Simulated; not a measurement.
# N_F (0) in a 48-atom cell of BaMgF4 (Cmc2_1), part 2 of 3

Aim: the structure, spin and electronic states of N_F in BaMgF4 (Cmc2_1) with charge 0. The model is a cell of 48 host atoms with 1 F taken out and 1 N put in.

Plane-wave PAW DFT, PBEsol; relaxation and single points of a defect supercell.

So far: The starting structure; Relaxing the atoms, PBEsol.

**3. Levels and charges at this geometry**

Level of this step: plane-wave PAW DFT, PBEsol; single point of a neutral defect supercell on the structure relaxed with PBEsol.

This run also reports how far each state near the gap is spread, and the spin density at the nuclei.

q0_M2.point/input.yaml

```yaml
crystal:
  checkpoint: "../q0_M2.relax.run"
  host: checkpoint
basis:
  ecutwfc: 420
  xc_grid: 2
hamiltonian:
  xc: pbesol
kpoints:
  mp_grid: { grid: [1, 1, 1], shift: [0.25, 0.25, 0.25] }
magnetization:
  spin_polarized: true
  initial_magnetization: 2
  spin_locking: { lock_magnetization: hard }
scf:
  occupations: { method: fermi_dirac, width: 0.01 }
  max_iter: 80
output:
  forces: true
  eigenvalues: true
  charged_corrections:
    epsilon: [2.39, 2.29, 2.36]
    static_epsilon: [8.3, 18.84, 8.73]
    defect_position: [0.584126, 0.536694, 0.336504]
  eigenstates: { localisation: true }
  populations: true
  efg: {}
  band_densities: [{ bands: [v1, v1] }, { bands: [c1, c1] }]
  write_density: true
  write_potential: true
  volumetric_format: npy
checkpoint:
  read: "../q0_M2.relax.run"
  write: "../q0_M2.point.run"
  compress: false
  write_wavefunctions: false
  write_every: 100000
```

Launch:

```
$ dft run input.yaml --threads 4 --pin off --max-ram 6594MiB --backend cpu --events-out ev --progress --plain --runs-dir out
```

Numbers of over 12 decimals in the logs are rounded to 6 here.

The program printed:

```text
[...]
crystal.checkpoint: the structure is that of <dir>, a `relax` run, at its step 6: its result, under pbesol at a charge of 0 e; 48 atoms read, 0 with a starting moment; crystal.structure_sha256 for this input is
Ba: output.efg is read without spin–orbit coupling, which moves field gradients at and beside such atoms by some per cent and up to a factor of two; PAW files take it under magnetization.noncollinear and magnetization.spin_orbit
[...]
Crystal: 48 atoms, lattice volume = 693.949 Å³
Basis set: ecut = 420 eV, 13585 PW (Γ), exchange–correlation on 120×160×108 points (8 copies of the dense FFT grid, shifted against one another)
Bands: 240, of which v1, the nominal top of the filled ones, is band 191 counted from 1 (190 counted from 0)
Symmetry: 1 space group operations
[...]
k-points: 1
[...]
Stability of the state it starts from, as read at its close in the collinear treatment: not read negative (Ritz values of 1 − χ₀K, real part plus size of imaginary part, from 0.53 to 0.76, by its mixing steps under no symmetry); [...]
Starting moments: Σ|m| = 2 μB on 48 of 48 sites; this step starts from the density that it was given
[...]
iter 1 solved again at ethr=1.48e-12 eV; its pass at ethr=3.10e-3 eV (dr2=5.66e-9 eV) is discarded
[...]
SCF iter   2: F=-87472.748377 eV  HF=-87472.748377 eV  |F-HF|=5.97e-10  |Δ(HF+E_count)|=  2.91e-11  Δρ=5.35e-7 (↑2.72e-7 ↓5.35e-7)  dr2=2.48e-9  dr2_m=5.53e-10  M=2.000 μB ∫|m|=2.050 μB  ethr=1.48e-12  ⟨swp⟩=6.0  Hψ=2398  notcnv=0
SCF 1 converged in 2 iterations: F = -87472.748377 eV  dr2 = 2.48e-9
[...]
SCF converged after 2 iterations
Magnetization: 2.0000 μB (192.0000 up, 190.0000 down)
Absolute magnetization: 2.0497 μB (∫|ρ↑−ρ↓|, with the PAW one-centre terms)
[...]
Per-site moments (μB) at R_I (Å): [(0.000200971, 1.071411), (0.000134273, 1.063480), (-1.152456706937831e-6, 0.804797), [... 45 left out ...]
Free energy (F): -87472.748377 eV
[...]
Internal energy: -87472.748377 eV  (E = F + TS)
E sigma→0 (E₀):  -87472.748377 eV
Fermi energy:    6.669317 (↑ 8.221056, ↓ 6.669317) eV
[...]
--- Forces (eV/Å), atoms counted from 1 ---
  atom   1  Ba    -0.00223333    -0.00472348     0.00052693
  atom   2  Ba    -0.00804741    -0.00141693    -0.00422765
  [... 2 atoms left out ...]
  atom   5  F     -0.00033727     0.00015718    -0.00153467
  [... 3 atoms left out ...]
  atom   9  F      0.00528979     0.00962699    -0.00514923
  [... 4 atoms left out ...]
  atom  14  Ba     0.00690704     0.00362377     0.00689226
  [... 5 atoms left out ...]
  atom  20  F     -0.01224597     0.00917662     0.00033058
  [... 6 atoms left out ...]
  atom  27  Mg    -0.00877674    -0.01831778     0.01554507
  [... 1 atom left out ...]
  atom  29  F     -0.00153925     0.00376494    -0.00150390
  [... 1 atom left out ...]
  atom  31  F      0.00118202     0.00123431    -0.00722554
  [... 6 atoms left out ...]
  atom  38  Ba    -0.00413981     0.01125721    -0.00312792
  [... 5 atoms left out ...]
  atom  44  F      0.01025297     0.00821848     0.00401922
  [... 3 atoms left out ...]
  atom  48  N      0.00734941    -0.02203285    -0.01179560
  max |Σ_I F_I| component: 4.51e-5 eV/Å
--- PAW observables at the nuclei: V_zz in 10²¹ V/m², potentials from the cell's mean, atoms counted from 1 ---
  [... 8 lines on atoms farther from the defect left out ...]
  atom   5  F  V_zz =    +4.229411   η = 0.1966   by run symmetry: allowed
            electrostatic potential = -738.568386 V   contact ρ = 3108.612084 e/Å³   contact ρ_s (e/Å³): all electrons +0.019685, valence +0.034273
  [... 6 lines on atoms farther from the defect left out ...]
  atom   9  F  V_zz =    +3.491192   η = 0.2655   by run symmetry: allowed
[...]
atom  14  Ba V_zz =   +12.721584   η = 0.3294   by run symmetry: allowed
[...]
atom  20  F  V_zz =    +1.693837   η = 0.1272   by run symmetry: allowed
[...]
atom  27  Mg V_zz =    +1.167261   η = 0.8466   by run symmetry: allowed
[...]
atom  29  F  V_zz =    +4.149283   η = 0.2036   by run symmetry: allowed
[...]
atom  31  F  V_zz =    +1.316554   η = 0.2885   by run symmetry: allowed
[...]
atom  38  Ba V_zz =   +12.468687   η = 0.3031   by run symmetry: allowed
[...]
atom  44  F  V_zz =    +1.677424   η = 0.0782   by run symmetry: allowed
[...]
atom  48  N  V_zz =   -14.703066   η = 0.0243   by run symmetry: allowed
[...]
--- Band table (eV) ---
[...]
--- Löwdin populations: 48 sites ---
  site symbol       q [e]    m [muB]
     0     Ba      8.2087     0.0006
     1     Ba      8.2086     0.0001
  [... 2 atoms left out ...]
     4      F      7.7696     0.0060
  [... 3 atoms left out ...]
     8      F      7.7693     0.0060
  [... 4 atoms left out ...]
    13     Ba      8.1997     0.0195
  [... 5 atoms left out ...]
    19      F      7.7653     0.0116
  [... 6 atoms left out ...]
    26     Mg      8.4023    -0.0107
  [... 1 atom left out ...]
    28      F      7.7690     0.0060
  [... 1 atom left out ...]
    30      F      7.7670     0.0118
  [... 6 atoms left out ...]
    37     Ba      8.2000     0.0197
  [... 5 atoms left out ...]
    43      F      7.7655     0.0112
  [... 3 atoms left out ...]
    47      N      5.7754     1.8794
  spilling = 0.007013 (of n_electrons = 382.000000)
--- Band densities, each state counted as filled ---
  window                                       electrons  max residual (eV)  cut levels
  bands: [v1, v1]                    1.000000 + 1.000000             3.5e-5           0
  bands: [c1, c1]                    1.000000 + 1.000000             3.7e-5           0
```

Elapsed: 24 s, on 4 threads of Arm Neoverse V1, shared host; peak memory 1.9 GiB; 91 s of CPU time.

From eigenstates.tsv, first k-point; energies on the run's zero. The participation number counts the atoms that a state is spread over, of 48; bands count from 0.

```csv
spin,band,energy (eV),occupation,participation,largest share on,share
down,184,3.280,1.00,21.1,F12,0.11
down,185,3.286,1.00,20.9,F7,0.10
down,186,3.303,1.00,20.4,F24,0.10
down,187,3.333,1.00,22.8,F30,0.09
down,188,3.348,1.00,23.6,F5,0.09
down,189,6.149,1.00,1.6,N48,0.78
down,190,7.189,0.00,1.6,N48,0.80
down,191,7.244,0.00,1.5,N48,0.80
down,192,11.239,0.00,41.4,F18,0.04
down,193,11.749,0.00,34.5,Ba14,0.07
down,194,11.859,0.00,31.7,Ba37,0.07
up,186,3.298,1.00,20.1,F11,0.09
up,187,3.328,1.00,22.2,F30,0.09
up,188,3.343,1.00,23.9,F5,0.08
up,189,4.434,1.00,1.7,N48,0.77
up,190,4.479,1.00,1.7,N48,0.77
up,191,5.225,1.00,1.6,N48,0.78
up,192,11.217,0.00,42.0,F18,0.04
up,193,11.727,0.00,35.0,Ba14,0.07
up,194,11.836,0.00,32.7,Ba38,0.07
up,195,11.967,0.00,25.3,Ba14,0.10
up,196,12.036,0.00,26.2,Ba1,0.09
```

Under PBEsol at one point at (¼, ¼, ¼), the highest filled state is spin down, spread over 2 of 48 atoms, and the lowest empty one, 1.04 eV above it, is spin down, spread over 2 of 48 atoms.

Löwdin populations of the atoms near the centre, and their excess over far atoms of the same element, which can also hold differences between inequivalent host sites (the log counts sites from 0):

```csv
atom,distance from the centre (Å),electrons,excess
N48,0.08,5.775,-
Mg27,2.02,8.402,0.035
Ba38,2.66,8.200,-0.009
Ba14,2.66,8.200,-0.009
F31,2.74,7.767,-0.005
F9,2.88,7.769,-0.003
F20,2.89,7.765,-0.007
F44,2.89,7.766,-0.007
```

The largest moments in the atoms' spheres: N48 1.37, Ba38 0.03, Ba14 0.02, F31 0.01, F20 0.01, F44 0.01 μB.

Isotropic hyperfine couplings from the contact spin densities (Fermi contact term with core polarisation, no dipolar part), the largest:

```csv
atom,isotope,distance from the centre (Å),contact spin density (e/Å³),A (MHz)
Ba38,137Ba,2.66,1.65,61.1
Ba14,137Ba,2.66,1.65,61.0
Ba25,137Ba,3.07,0.596,22.1
F44,19F,2.89,0.0684,21.3
F20,19F,2.89,0.0652,20.3
F19,19F,5.21,0.0514,16.0
F31,19F,2.74,0.0347,10.8
F46,19F,3.08,0.0315,9.8
F5,19F,2.96,0.0197,6.1
F9,19F,2.88,0.0191,5.9
```

Spin density in the ab plane at fractional z = 0.327, through the centre, with atoms of Ba and F and N within 0.45 Å of it.

Ten even steps from '0' (0.0 e/Å³) to '9' (1.2 e/Å³), each cell a mean:
```
00000000000000000000000
00000000000000000000000
00000000000000000000000
00000000000000000000000
00000000000000000000000
00000000000000000000000
00000000000000000000000
00000000000000000000000
00000000000000000000000
00000000000123210000000
00000000000289941000000
00000000000144520000000
00000000000000000000000
00000000000000000000000
00000000000000000000000
00000000000000000000000
00000000000000000000000
00000000000000000000000
00000000000000000000000
00000000000000000000000
00000000000000000000000
00000000000000000000000
00000000000000000000000
00000000000000000000000
```
Columns run along a (8.2 Å), rows up along b (11.6 Å). Atoms in or near the plane, at fractional coordinates: Ba at (0.33, 0.18), F at (0.08, 0.04), Ba at (0.32, 0.68), F at (0.08, 0.54), Ba at (0.83, 0.18), F at (0.58, 0.04), Ba at (0.83, 0.68), N at (0.58, 0.54).

Electrostatic potential energy in the ab plane at fractional z = 0.327, through the centre, with atoms of Ba and F and N within 0.45 Å of it. With pseudopotentials it is smooth inside the atoms' cores, unlike the true potential.

Ten even steps from '0' (-36 eV) to '9' (12 eV), each cell a mean:
```
98899999999998999999999
99999999999998999999999
98899999999998899999999
96579999999974699999999
84379988889963589988899
98898754468998898644468
89997410025899986300136
89987300014799985200026
99998521126899987310137
86589865578864588755678
50039998899710058988899
62159999999831279999999
98899999999988899999999
99999999999999999999999
98899999999999999999999
96589999999986799999999
83369998899962489988899
98899765568987898755578
99998520125899986310147
89997300014799985200026
99998420025899986310137
86589764468975688754578
50029988899820069988899
61149999999830279999999
```
Columns run along a (8.2 Å; values clipped at the 3rd and 97th percentile), rows up along b (11.6 Å). Atoms in or near the plane, at fractional coordinates: Ba at (0.33, 0.18), F at (0.08, 0.04), Ba at (0.32, 0.68), F at (0.08, 0.54), Ba at (0.83, 0.18), F at (0.58, 0.04), Ba at (0.83, 0.68), N at (0.58, 0.54).

Valence density in the ab plane at fractional z = 0.327, through the centre, with atoms of Ba and F and N within 0.45 Å of it. It is the smooth field of the valence electrons, not physical close to the nuclei.

Values in units of 1e0 e/Å³, 13 rows by 16 columns, each cell a mean:
```
0.2 0.4 0.2 0.1 0.0 0.0 0.0 0.1 0.2 0.4 0.2 0.1 0.0 0.0 0.0 0.1
0.4 0.8 0.4 0.1 0.1 0.1 0.1 0.1 0.4 0.8 0.4 0.1 0.1 0.1 0.1 0.1
0.9 2.4 1.0 0.2 0.2 0.3 0.2 0.2 1.0 2.5 1.0 0.2 0.2 0.3 0.2 0.2
0.2 0.2 0.2 0.6 1.1 1.0 1.1 0.5 0.2 0.2 0.2 0.5 1.1 1.0 1.1 0.6
0.2 0.2 0.2 0.6 1.1 1.0 1.1 0.5 0.2 0.3 0.2 0.5 1.1 1.0 1.1 0.6
2.5 6.7 2.3 0.3 0.2 0.3 0.2 0.3 1.3 2.7 1.4 0.3 0.2 0.3 0.2 0.3
1.3 3.4 1.2 0.1 0.0 0.0 0.0 0.2 0.8 1.8 0.9 0.2 0.0 0.0 0.0 0.1
0.1 0.2 0.1 0.1 0.0 0.1 0.0 0.1 0.1 0.2 0.1 0.1 0.0 0.1 0.0 0.0
0.9 2.3 0.9 0.2 0.1 0.1 0.1 0.1 0.8 2.1 0.9 0.1 0.1 0.1 0.1 0.1
0.6 1.2 0.6 0.3 0.6 0.8 0.6 0.3 0.5 1.3 0.6 0.3 0.6 0.8 0.6 0.3
0.1 0.1 0.1 0.6 1.2 0.8 1.3 0.6 0.1 0.1 0.1 0.6 1.2 0.8 1.2 0.7
0.8 1.8 0.8 0.4 0.8 1.0 0.8 0.3 0.7 1.8 0.8 0.3 0.8 1.0 0.8 0.4
2.8 8.1 2.8 0.3 0.1 0.1 0.1 0.3 2.8 8.2 2.9 0.2 0.1 0.1 0.1 0.2
```
Columns run along a (8.2 Å), rows up along b (11.6 Å). Atoms in or near the plane, at fractional coordinates: Ba at (0.33, 0.18), F at (0.08, 0.04), Ba at (0.32, 0.68), F at (0.08, 0.54), Ba at (0.83, 0.18), F at (0.58, 0.04), Ba at (0.83, 0.68), N at (0.58, 0.54).

**4. One more run at this charge**

The first relaxation is repeated from another random start, with a change in its input.

q0_M2.try0/input.yaml

```yaml
crystal:
  lattice:
    - [4.09162614, 0.0, 0.0]
    - [0.0, 0.0, -5.82223004]
    - [-2.04581307, 7.28253357, 0.0]
  atoms:
    - { symbol: Ba, position: [0.34931166, 0.8537078, 0.69862332] }
    - { symbol: Ba, position: [0.65068834, 0.3537078, 0.30137668] }
    - { symbol: Mg, position: [0.08446045, 0.81016459, 0.1689209] }
    - { symbol: Mg, position: [0.91553955, 0.31016459, 0.8310791] }
    - { symbol: F, position: [0.57909845, 0.79631441, 0.15819691] }
    - { symbol: F, position: [0.42090155, 0.29631441, 0.84180309] }
    - { symbol: F, position: [0.19725258, 0.61870675, 0.39450515] }
    - { symbol: F, position: [0.80274742, 0.11870675, 0.60549485] }
    - { symbol: F, position: [0.97156269, 0.99145506, 0.94312539] }
    - { symbol: F, position: [0.02843731, 0.49145506, 0.05687461] }
    - { symbol: F, position: [0.83633294, 0.58017139, 0.67266589] }
    - { symbol: F, position: [0.16366706, 0.08017139, 0.32733411] }
  supercell: [2, 2, 1]
  defects: [{ substitution: { at: 47, symbol: "N" } }]
basis:
  ecutwfc: 420
  xc_grid: 2
hamiltonian:
  xc: pbesol
kpoints:
  mp_grid: { grid: [1, 1, 1], shift: [0.25, 0.25, 0.25] }
magnetization:
  spin_polarized: true
  initial_magnetization: 2
  spin_locking: { lock_magnetization: hard }
scf:
  occupations: { method: gaussian, width: 0.05 }
  max_iter: 80
output:
  forces: true
  charged_corrections:
    epsilon: [2.39, 2.29, 2.36]
    static_epsilon: [8.3, 18.84, 8.73]
    defect_position: [0.584126, 0.536694, 0.336504]
relax:
  f_tol: 0.03
  max_steps: 40
  random_displacement: { amplitude: 0.03, seed: 132 }
```

The program printed:

```text
[...]
Crystal: 48 atoms, lattice volume = 693.949 Å³
Basis set: ecut = 420 eV, 13585 PW (Γ), exchange–correlation on 120×160×108 points (8 copies of the dense FFT grid, shifted against one another)
Bands: 240, of which v1, the nominal top of the filled ones, is band 191 counted from 1 (190 counted from 0)
Symmetry: 1 space group operations
k-points: 1
[...]
Starting moments: Σ|m| = 2 μB on 48 of 48 sites
[...]
SCF iter   1: F=—  HF=-87519.000156 eV  |F-HF|=—  |Δ(HF+E_count)|=         —  Δρ=8.33e-2 (↑7.44e-2 ↓8.33e-2)  dr2=1.99e2  dr2_m=1.02e0  M=2.000 μB ∫|m|=2.124 μB  β_m=0.30  ethr=3.10e-3  ⟨swp⟩=13.0  Hψ=3092  notcnv=0  defer=10
[...]
SCF iter  11: F=-87472.467737 eV  HF=-87472.467745 eV  |F-HF|=8.22e-6  |Δ(HF+E_count)|=   6.25e-6  Δρ=2.78e-5 (↑2.71e-5 ↓2.78e-5)  dr2=1.50e-5  dr2_m=6.36e-7  M=2.000 μB ∫|m|=2.047 μB  ethr=5.89e-9  ⟨swp⟩=4.0  Hψ=1620  notcnv=0
SCF 1 converged in 11 iterations: F = -87472.467737 eV  dr2 = 1.50e-5
[...]
relax step   1: F+E_penalty+E_count = -87472.46773714 eV  Δ(F+E_penalty+E_count) = +0.000e0 eV  max|allowed force component| = 1.142e0 eV/Å  Δτ_max = 0.0000 Å  (11 SCF iters, dr2 threshold 2.25e-5 eV, accepted)
[...]
relax step   2: F+E_penalty+E_count = -87472.43882062 eV  Δ(F+E_penalty+E_count) = +2.892e-2 eV  max|allowed force component| = 1.004e0 eV/Å  Δτ_max = 0.1947 Å  (7 SCF iters, dr2 threshold 8.16e-5 eV, rejected (line search))
[...]
atom  14  Ba     0.00010270    -0.00556531    -0.00905553
  [... 5 atoms left out ...]
  atom  20  F      0.00337012     0.00434652     0.00094442
  [... 6 atoms left out ...]
  atom  27  Mg     0.00112938     0.00502685    -0.00290709
  [... 1 atom left out ...]
  atom  29  F     -0.00040427    -0.00502681     0.00265522
  [... 1 atom left out ...]
  atom  31  F     -0.00091649     0.00533940     0.00061116
  [... 6 atoms left out ...]
  atom  38  Ba    -0.00050704    -0.00882052    -0.01179806
  [... 5 atoms left out ...]
  atom  44  F     -0.00299581     0.00421989     0.00244465
  [... 3 atoms left out ...]
  atom  48  N     -0.00043637     0.00125358     0.00612556
  max |Σ_I F_I| component: 2.23e-5 eV/Å
--- Band table (eV) ---
[...]
--- Relaxed structure (6 steps of the walk, 5 accepted, 0 SCFs on fresh bases) ---
  F+E_penalty+E_count = -87472.74872651 eV   max|allowed force component| = 1.180e-2 eV/Å
  atoms:
    - { symbol: Ba, position: [0.174904, 0.426386, 0.699628] }
    - { symbol: Ba, position: [0.325193, 0.177561, 0.303208] }
[...]
- { symbol: F, position: [0.286864, 0.393627, 0.151411] }
[...]
- { symbol: F, position: [0.483633, 0.493346, 0.938683] }
[...]
- { symbol: Ba, position: [0.325236, 0.683231, 0.309809] }
[...]
- { symbol: F, position: [0.400026, 0.558311, 0.605410] }
    [... 6 atoms left out ...]
    - { symbol: Mg, position: [0.540311, 0.399922, 0.162210] }
    [... 1 atom left out ...]
    - { symbol: F, position: [0.788054, 0.393790, 0.148068] }
    [... 1 atom left out ...]
    - { symbol: F, position: [0.599245, 0.308638, 0.395105] }
    [... 6 atoms left out ...]
    - { symbol: Ba, position: [0.830043, 0.683708, 0.310877] }
    [... 5 atoms left out ...]
    - { symbol: F, position: [0.903061, 0.558031, 0.606195] }
    [... 3 atoms left out ...]
    - { symbol: N, position: [0.584448, 0.543554, 0.336029] }
[key lines of the parts left out:]
SCF converged after 9 iterations
Magnetization: 2.0000 μB (192.0000 up, 190.0000 down)
Free energy (F): -87472.748727 eV
Fermi energy:    6.666163 (↑ 8.219083, ↓ 6.666163) eV
```

The job ended after 2.2 min (4 threads; peak memory 1.9 GiB).

What was changed: wide smearing. The energy moves by 0.3 meV alone, so this change doesn't matter here.

(Continued in part 3 of 3.)

[Logs are printed without paths, hosts, clocks, repeated set-up lines and the standing remarks that a program may print on its own settings, such as how far it seeks lower states.]

[Hosts, paths, dates, database ids (printed as entryN), source tags and the programs' standing remarks are cut or masked in the printed files.]

[A defect's name tells the site on which it was built; relaxed atoms can leave that site.]

[For some hosts the program warned that the k-mesh of the response run may be too coarse for force constants and the static dielectric constant; such warnings are not shown here.]
